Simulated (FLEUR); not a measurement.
# Collinear magnetic orders of HoHg with FLEUR

Aim: find out whether HoHg carries moments, and which collinear order costs least.

Calculated with FLEUR MaX-R8.1; PBE with U = 4.3 eV, J = 0.7 eV on Ho f; all-electron FLAPW, Dirac cores, scalar-relativistic bands.

### Step 1. The structure

Symmetry: Pm-3m, No. 221, cubic system. Conventional cell: a = 3.646 Å, b = 3.646 Å, c = 3.646 Å, α = 90.00°, β = 90.00°, γ = 90.00°. Nearest to Ho lie 8 Hg at 3.16 Å. Nearest to Hg lie 8 Ho at 3.16 Å. Farther neighbours are not listed.

### Step 2. Run 1 (ferro +)

The parallel start comes first: it shows whether parallel moments hold. The U counters the self-interaction that shrinks the moments of a localised shell.

The file n_mmp_mat seeds the f occupations with whole cubic orbitals by Hund's first rule, so that the U acts from the first pass. inpgen writes inp.xml from crystal.txt; cutoffs, mixing, functional, smearing and local orbitals are then set in the file. The k list default-1 (kpts.xml, not shown) is a Γ-centred 8×8×8 mesh; where the ranks do not divide the number of points, some are split in two of half the weight.

inp.xml

```
<?xml version="1.0" encoding="UTF-8" standalone="no"?>
<fleurInput fleurInputVersion="0.39">
   <comment>
      HoHg
   </comment>
   <calculationSetup>
      <cutoffs Kmax="3.6" Gmax="10.8" GmaxXC="10.8" numbands="0"/>
      <scfLoop itmax="130" minDistance="0.0001" maxIterBroyd="15" imix="Anderson" alpha="0.05" precondParam="0.0" spinf="2.0" sdNocoIR="T"/>
      <coreElectrons ctail="T" frcor="F" kcrel="0" coretail_lmax="0"/>
      <xcFunctional name="pbe" relativisticCorrections="F"/>
      <magnetism jspins="2"/>
      <soc l_soc="F" theta="0.0" phi="0.0" spav="F"/>
      <expertModes spex="0" secvar="F"/>
      <geometryOptimization l_f="F" forcealpha="1.0" forcemix="BFGS" epsdisp="0.00001" epsforce="0.00001"/>
      <ldaU l_linMix="F" mixParam="0.05" spinf="1.0"/>
   </calculationSetup>
   <cell>
      <bzIntegration valenceElectrons="39.0" mode="hist" fermiSmearingEnergy="0.00293995">
         <kPointListSelection listName="default-1"/>
         <xi:include xmlns:xi="http://www.w3.org/2001/XInclude" href="kpts.xml"> </xi:include>
      </bzIntegration>
      <xi:include xmlns:xi="http://www.w3.org/2001/XInclude" href="sym.xml"> </xi:include>
      <bulkLattice scale="1.0">
         <bravaisMatrix>
            <row-1>    6.8899414502915990     0.0000000000000000     0.0000000000000000</row-1>
            <row-2>    0.0000000000000000     6.8899414502915990     0.0000000000000000</row-2>
            <row-3>    0.0000000000000000     0.0000000000000000     6.8899414502915990</row-3>
         </bravaisMatrix>
      </bulkLattice>
   </cell>
   <atomSpecies>
      <species name="Holmium (H4.001" element="Ho" atomicNumber="67">
         <mtSphere radius="2.8" gridPoints="925" logIncrement="0.014"/>
         <atomicCutoffs lmax="10" lnonsphr="8"/>
         <electronConfig flipSpins="F">
            <coreConfig>(1s1/2) (2s1/2) (2p1/2) (2p3/2) (3s1/2) (3p1/2) (3p3/2) (4s1/2) (3d3/2) (3d5/2) (4p1/2) (4p3/2) (4d3/2) (4d5/2)</coreConfig>
            <valenceConfig>(5s1/2) (5p1/2) (5p3/2) (6s1/2) (4f5/2) (4f7/2)</valenceConfig>
            <stateOccupation state="(4f5/2)" spinUp="3.0" spinDown="1.7142857142857"/>
            <stateOccupation state="(4f7/2)" spinUp="4.0" spinDown="2.2857142857143"/>
         </electronConfig>
         <energyParameters s="6" p="6" d="5" f="4"/>
         <ldaU l="3" U="4.3" J="0.7" l_amf="F"/>
         <lo type="SCLO" l="0" n="5" eDeriv="0"/>
         <lo type="SCLO" l="1" n="5" eDeriv="0"/>
      </species>
      <species name="Mercury (Hg)" element="Hg" atomicNumber="80">
         <mtSphere radius="2.8" gridPoints="925" logIncrement="0.015"/>
         <atomicCutoffs lmax="10" lnonsphr="8"/>
         <electronConfig flipSpins="F">
            <coreConfig>(1s1/2) (2s1/2) (2p1/2) (2p3/2) (3s1/2) (3p1/2) (3p3/2) (4s1/2) (3d3/2) (3d5/2) (4p1/2) (4p3/2) (5s1/2) (4d3/2) (4d5/2) (4f5/2) (4f7/2)</coreConfig>
            <valenceConfig>(5p1/2) (5p3/2) (6s1/2) (5d3/2) (5d5/2)</valenceConfig>
         </electronConfig>
         <energyParameters s="6" p="6" d="5" f="5"/>
         <lo type="SCLO" l="1" n="5" eDeriv="0"/>
      </species>
   </atomSpecies>
   <atomGroups>
      <atomGroup species="Holmium (H4.001">
         <relPos label="                   1">1.000/2.000 1.000/2.000 1.000/2.000</relPos>
         <force calculate="T" relaxXYZ="TTT"/>
      </atomGroup>
      <atomGroup species="Mercury (Hg)">
         <relPos label="                   2">.0000000000 .0000000000 .0000000000</relPos>
         <force calculate="T" relaxXYZ="TTT"/>
      </atomGroup>
   </atomGroups>
   <output dos="F" band="F" slice="F">
      <bandDOS minEnergy="-.5*Htr" maxEnergy="0.5*Htr" sigma="0.015" storeEVData="T"/>
      <plotting iplot="0" polar="F">
         <plot TwoD="T" vec1="  1.0  0.0  0.0" vec2="  0.0  1.0  0.0" vec3="  0.0  0.0  1.0" zero="  0.0  0.0  0.0" file="plot"/>
      </plotting>
      <moessbauerParams electricFieldGradient="F" isomerShift="F" coreHyperfine="F" valenceHyperfine="F"/>
   </output>
</fleurInput>
```

crystal.txt

```
HoHg
&input film=F cartesian=F /
3.64600000000  0.00000000000  0.00000000000
0.00000000000  3.64600000000  0.00000000000
0.00000000000  0.00000000000  3.64600000000
1.8897261246
1.0 1.0 1.0

2
67 0.50000000000  0.50000000000  0.50000000000 : 4.001
80 0.00000000000  0.00000000000  0.00000000000

&kpt div1=8 div2=8 div3=8 gamma=T /
```

Launch:

```
$ OMP_NUM_THREADS=1 inpgen -f crystal.txt > inpgen.log  # inp.xml is then edited as shown
$ OMP_NUM_THREADS=1 mpirun -n 4 fleur_MPI > fleur.log
```

Log:

```text
Welcome to FLEUR        (www.flapw.de)
      MaX-Release 8.1          (www.max-centre.eu)

 ========== k-point set info ==========
 Selected k-point list: default-1
 k-point list type: mesh
 0 x 0 x 0
 Number of k points: 36

 ------------Calculation Setup---------------------------
 Number of MPI-tasks      :            4
 Number of PE/node        :            4
 Number of OMP-threads    :            1
 k-points in parallel     :            4
 pe's per k-point         :            1
 No of k-point loops      :            9
 Eigenvalue solver        :       lapack
 Number of basis functions:          292
 Approximate size of matrices (H+S) per k-point:         0.001 GB
 --------------------------------------------------------
 Iteration:     1   Distance:      51.27771045 me/bohr^3
 Iteration:     2   Distance:      46.89472064 me/bohr^3
 Iteration:     3   Distance:      42.28002054 me/bohr^3
 Iteration:     4   Distance:      99.80816333 me/bohr^3
 Iteration:     5   Distance:      80.78120476 me/bohr^3
 Iteration:     6   Distance:      17.31881446 me/bohr^3
 Iteration:     7   Distance:      12.00022793 me/bohr^3
 Iteration:     8   Distance:      11.16954958 me/bohr^3
 Iteration:     9   Distance:       7.68291434 me/bohr^3
 Iteration:    10   Distance:       4.83362722 me/bohr^3
 Iteration:    11   Distance:       5.26527677 me/bohr^3
 Iteration:    12   Distance:       4.98631477 me/bohr^3
 Iteration:    13   Distance:       0.78681378 me/bohr^3
 Iteration:    14   Distance:       0.38258020 me/bohr^3
 Iteration:    15   Distance:       0.51100405 me/bohr^3
 Iteration:    16   Distance:       0.14655175 me/bohr^3
 Iteration:    17   Distance:       0.06110933 me/bohr^3
 Iteration:    18   Distance:       0.02883848 me/bohr^3
 Iteration:    19   Distance:       0.05748157 me/bohr^3
 Iteration:    20   Distance:       0.06780115 me/bohr^3
 Iteration:    21   Distance:       0.07430886 me/bohr^3
 Iteration:    22   Distance:       0.05032877 me/bohr^3
 Iteration:    23   Distance:       0.02161886 me/bohr^3
 Iteration:    24   Distance:       0.00347760 me/bohr^3
 Iteration:    25   Distance:       0.00054159 me/bohr^3
 Iteration:    26   Distance:       0.00126582 me/bohr^3
 Iteration:    27   Distance:       0.00078419 me/bohr^3
 Iteration:    28   Distance:       0.00021763 me/bohr^3
 Iteration:    29   Distance:       0.00002587 me/bohr^3

 ********************************************************************
 Run finished successfully
 Stop message:
   all done
 ********************************************************************

--- out.xml (last complete iteration) ---
<iteration numberForCurrentRun="   29" overallNumber="   29">
         [... left out ...]
         <bandgap value="0.0024625415" units="eV"/>
         <sumValenceSingleParticleEnergies value="-12.3111353879" units="Htr"/>
         <FermiEnergy value="0.4186725349" units="Htr"/>
         <valenceDensity>
            <mtCharges spin="1">
               <mtCharge atomType="1" total="11.5520142" s="1.1187389" p="3.0295259" d="0.4221289" f="6.9786892"/>
               <mtCharge atomType="2" total="8.6006330" s="0.5192130" p="3.3436872" d="4.7292597" f="0.0062773"/>
            </mtCharges>
            <mtCharges spin="2">
               <mtCharge atomType="1" total="7.5710765" s="1.1139498" p="3.0077521" d="0.3052153" f="3.1413229"/>
               <mtCharge atomType="2" total="8.5824626" s="0.5292466" p="3.3235174" d="4.7232887" f="0.0046389"/>
            </mtCharges>
            <spinDependentCharge spin="1" total="21.5545641" interstitial="1.4019170" mtSpheres="20.1526472"/>
            <spinDependentCharge spin="2" total="17.4454359" interstitial="1.2918967" mtSpheres="16.1535391"/>
            <totalCharge value="39.0000000000"/>
         </valenceDensity>
         [... left out ...]
         <allElectronCharges>
            <spinDependentCharge spin="1" total="75.5545641" interstitial="1.4019524" mtSpheres="74.1526117"/>
            <spinDependentCharge spin="2" total="71.4454359" interstitial="1.2919324" mtSpheres="70.1535034"/>
            <totalCharge value="146.9999999843"/>
         </allElectronCharges>
         <magneticMomentsInMTSpheres units="muBohr">
            <globalMagMoment atomType="1" vec="0.00000   0.00000   3.98094"/>
            <localMagMoment atomType="1" vec="0.00000   0.00000   3.98094"/>
            <globalMagMoment atomType="2" vec="0.00000   0.00000   0.01817"/>
            <localMagMoment atomType="2" vec="0.00000   0.00000   0.01817"/>
         </magneticMomentsInMTSpheres>
         <moessbauerParams unitsHFF="kG" unitsIS="e/bohr^3" unitsEFG="Htr/bohr^2">
         </moessbauerParams>
         <totalEnergy value="   -32290.3726639881" units="Htr">
            <sumOfEigenvalues value="   -19851.5745954199">
               <coreElectrons value="-19839.2634600320"/>
               <valenceElectrons value="-12.3111353879"/>
            </sumOfEigenvalues>
            <densityCoulombPotentialIntegral value="-55592.0818305575"/>
            <densityEffectivePotentialIntegral value="-56436.6414832258"/>
            <chargeDenXCDenIntegral value="-645.5764624780"/>
            <FockExchangeEnergyValence value="0.0000000000"/>
            <FockExchangeEnergyCore value="0.0000000000"/>
            <atomTypeDependentContributions atomType="1">
               <electronNucleiInteractionDifferentMTs value="15576.1053917685"/>
               <MadelungTerm value="-34.2946449076"/>
            </atomTypeDependentContributions>
            <atomTypeDependentContributions atomType="2">
               <electronNucleiInteractionDifferentMTs value="24795.0804492052"/>
               <MadelungTerm value="-29.0291477282"/>
            </atomTypeDependentContributions>
            <dftUCorrection value="-0.6874595723"/>
            <tkbTimesEntropy value="0.0028260794"/>
            <freeEnergy value="-32290.3754900674"/>
            <extrapolationTo0K value="-32290.3740770278"/>
         </totalEnergy>
         <ldaUDensityMatrix>
            <densityMatrixFor spin="1" atomType="1" uIndex="1" l="3" U="4.30000000" J="0.70000000">
               (+0.99674,+0.00000) (+0.00000,+0.00000) (+0.00000,+0.00000) (+0.00000,+0.00000) (-0.00016,+0.00000) (+0.00000,+0.00000) (+0.00000,+0.00000)
               (+0.00000,+0.00000) (+0.99747,+0.00000) (+0.00000,+0.00000) (+0.00000,+0.00000) (+0.00000,+0.00000) (-0.00052,+0.00000) (+0.00000,+0.00000)
               (+0.00000,+0.00000) (+0.00000,+0.00000) (+0.99682,+0.00000) (+0.00000,+0.00000) (+0.00000,+0.00000) (+0.00000,+0.00000) (-0.00016,+0.00000)
               (+0.00000,+0.00000) (+0.00000,+0.00000) (+0.00000,+0.00000) (+0.99662,+0.00000) (+0.00000,+0.00000) (+0.00000,+0.00000) (+0.00000,+0.00000)
               (-0.00016,+0.00000) (+0.00000,+0.00000) (+0.00000,+0.00000) (+0.00000,+0.00000) (+0.99682,+0.00000) (+0.00000,+0.00000) (+0.00000,+0.00000)
               (+0.00000,+0.00000) (-0.00052,+0.00000) (+0.00000,+0.00000) (+0.00000,+0.00000) (+0.00000,+0.00000) (+0.99747,+0.00000) (+0.00000,+0.00000)
               (+0.00000,+0.00000) (+0.00000,+0.00000) (-0.00016,+0.00000) (+0.00000,+0.00000) (+0.00000,+0.00000) (+0.00000,+0.00000) (+0.99674,+0.00000)
            </densityMatrixFor>
            <densityMatrixFor spin="2" atomType="1" uIndex="1" l="3" U="4.30000000" J="0.70000000">
               (+0.40424,+0.00000) (+0.00000,+0.00000) (+0.00000,+0.00000) (+0.00000,+0.00000) (-0.45811,+0.00000) (+0.00000,+0.00000) (+0.00000,+0.00000)
               (+0.00000,+0.00000) (+0.50091,+0.00000) (+0.00000,+0.00000) (+0.00000,+0.00000) (+0.00000,+0.00000) (+0.49475,+0.00000) (+0.00000,+0.00000)
               (+0.00000,+0.00000) (+0.00000,+0.00000) (+0.64081,+0.00000) (+0.00000,+0.00000) (+0.00000,+0.00000) (+0.00000,+0.00000) (-0.45811,+0.00000)
               (+0.00000,+0.00000) (+0.00000,+0.00000) (+0.00000,+0.00000) (+0.04939,+0.00000) (+0.00000,+0.00000) (+0.00000,+0.00000) (+0.00000,+0.00000)
               (-0.45811,+0.00000) (+0.00000,+0.00000) (+0.00000,+0.00000) (+0.00000,+0.00000) (+0.64081,+0.00000) (+0.00000,+0.00000) (+0.00000,+0.00000)
               (+0.00000,+0.00000) (+0.49475,+0.00000) (+0.00000,+0.00000) (+0.00000,+0.00000) (+0.00000,+0.00000) (+0.50091,+0.00000) (+0.00000,+0.00000)
               (+0.00000,+0.00000) (+0.00000,+0.00000) (-0.45811,+0.00000) (+0.00000,+0.00000) (+0.00000,+0.00000) (+0.00000,+0.00000) (+0.40424,+0.00000)
            </densityMatrixFor>
         </ldaUDensityMatrix>
         <ldaUDensityMatrixConvergence>
            <distance spin="1" distance="0.000000"/>
            <distance spin="2" distance="0.000001"/>
         </ldaUDensityMatrixConvergence>
         <densityConvergence units="me/bohr^3">
            <chargeDensity spin="1" distance="0.0000038373"/>
            <chargeDensity spin="2" distance="0.0000246402"/>
            <overallChargeDensity distance="0.0000239678"/>
            <spinDensity distance="0.0000258702"/>
         </densityConvergence>
      </iteration>
```

Elapsed: 28 s, on 4 MPI ranks of Intel Xeon Platinum 8488C (Sapphire Rapids), shared host; peak memory 0.28 GiB; 1.8 min of CPU time.

Numbers from this step:

* free energy: -878665.8795 eV
* program's band gap on this mesh (in a metal only a level spacing): 0.002463 eV
* magnetization: 4.109 μB
* final state: ferromagnetic
* largest moment: 3.981 μB

After 29 cycles the largest moment stands at 3.98 μB.

(Continued in part 2 of 3.)

[Logs and program files are shortened in this print: banners, set-up blocks, solver, clock and traceback lines can be left out without a mark of their own.]

[Logs are printed without paths, hosts, clocks, repeated set-up lines and the standing remarks that a program may print on its own settings, such as how far it seeks lower states.]

[Hosts, paths, dates, database ids (printed as entryN), source tags and the programs' standing remarks are cut or masked in the printed files.]

[Where a cell is said to come from a database of computed structures, the database is the Materials Project.]
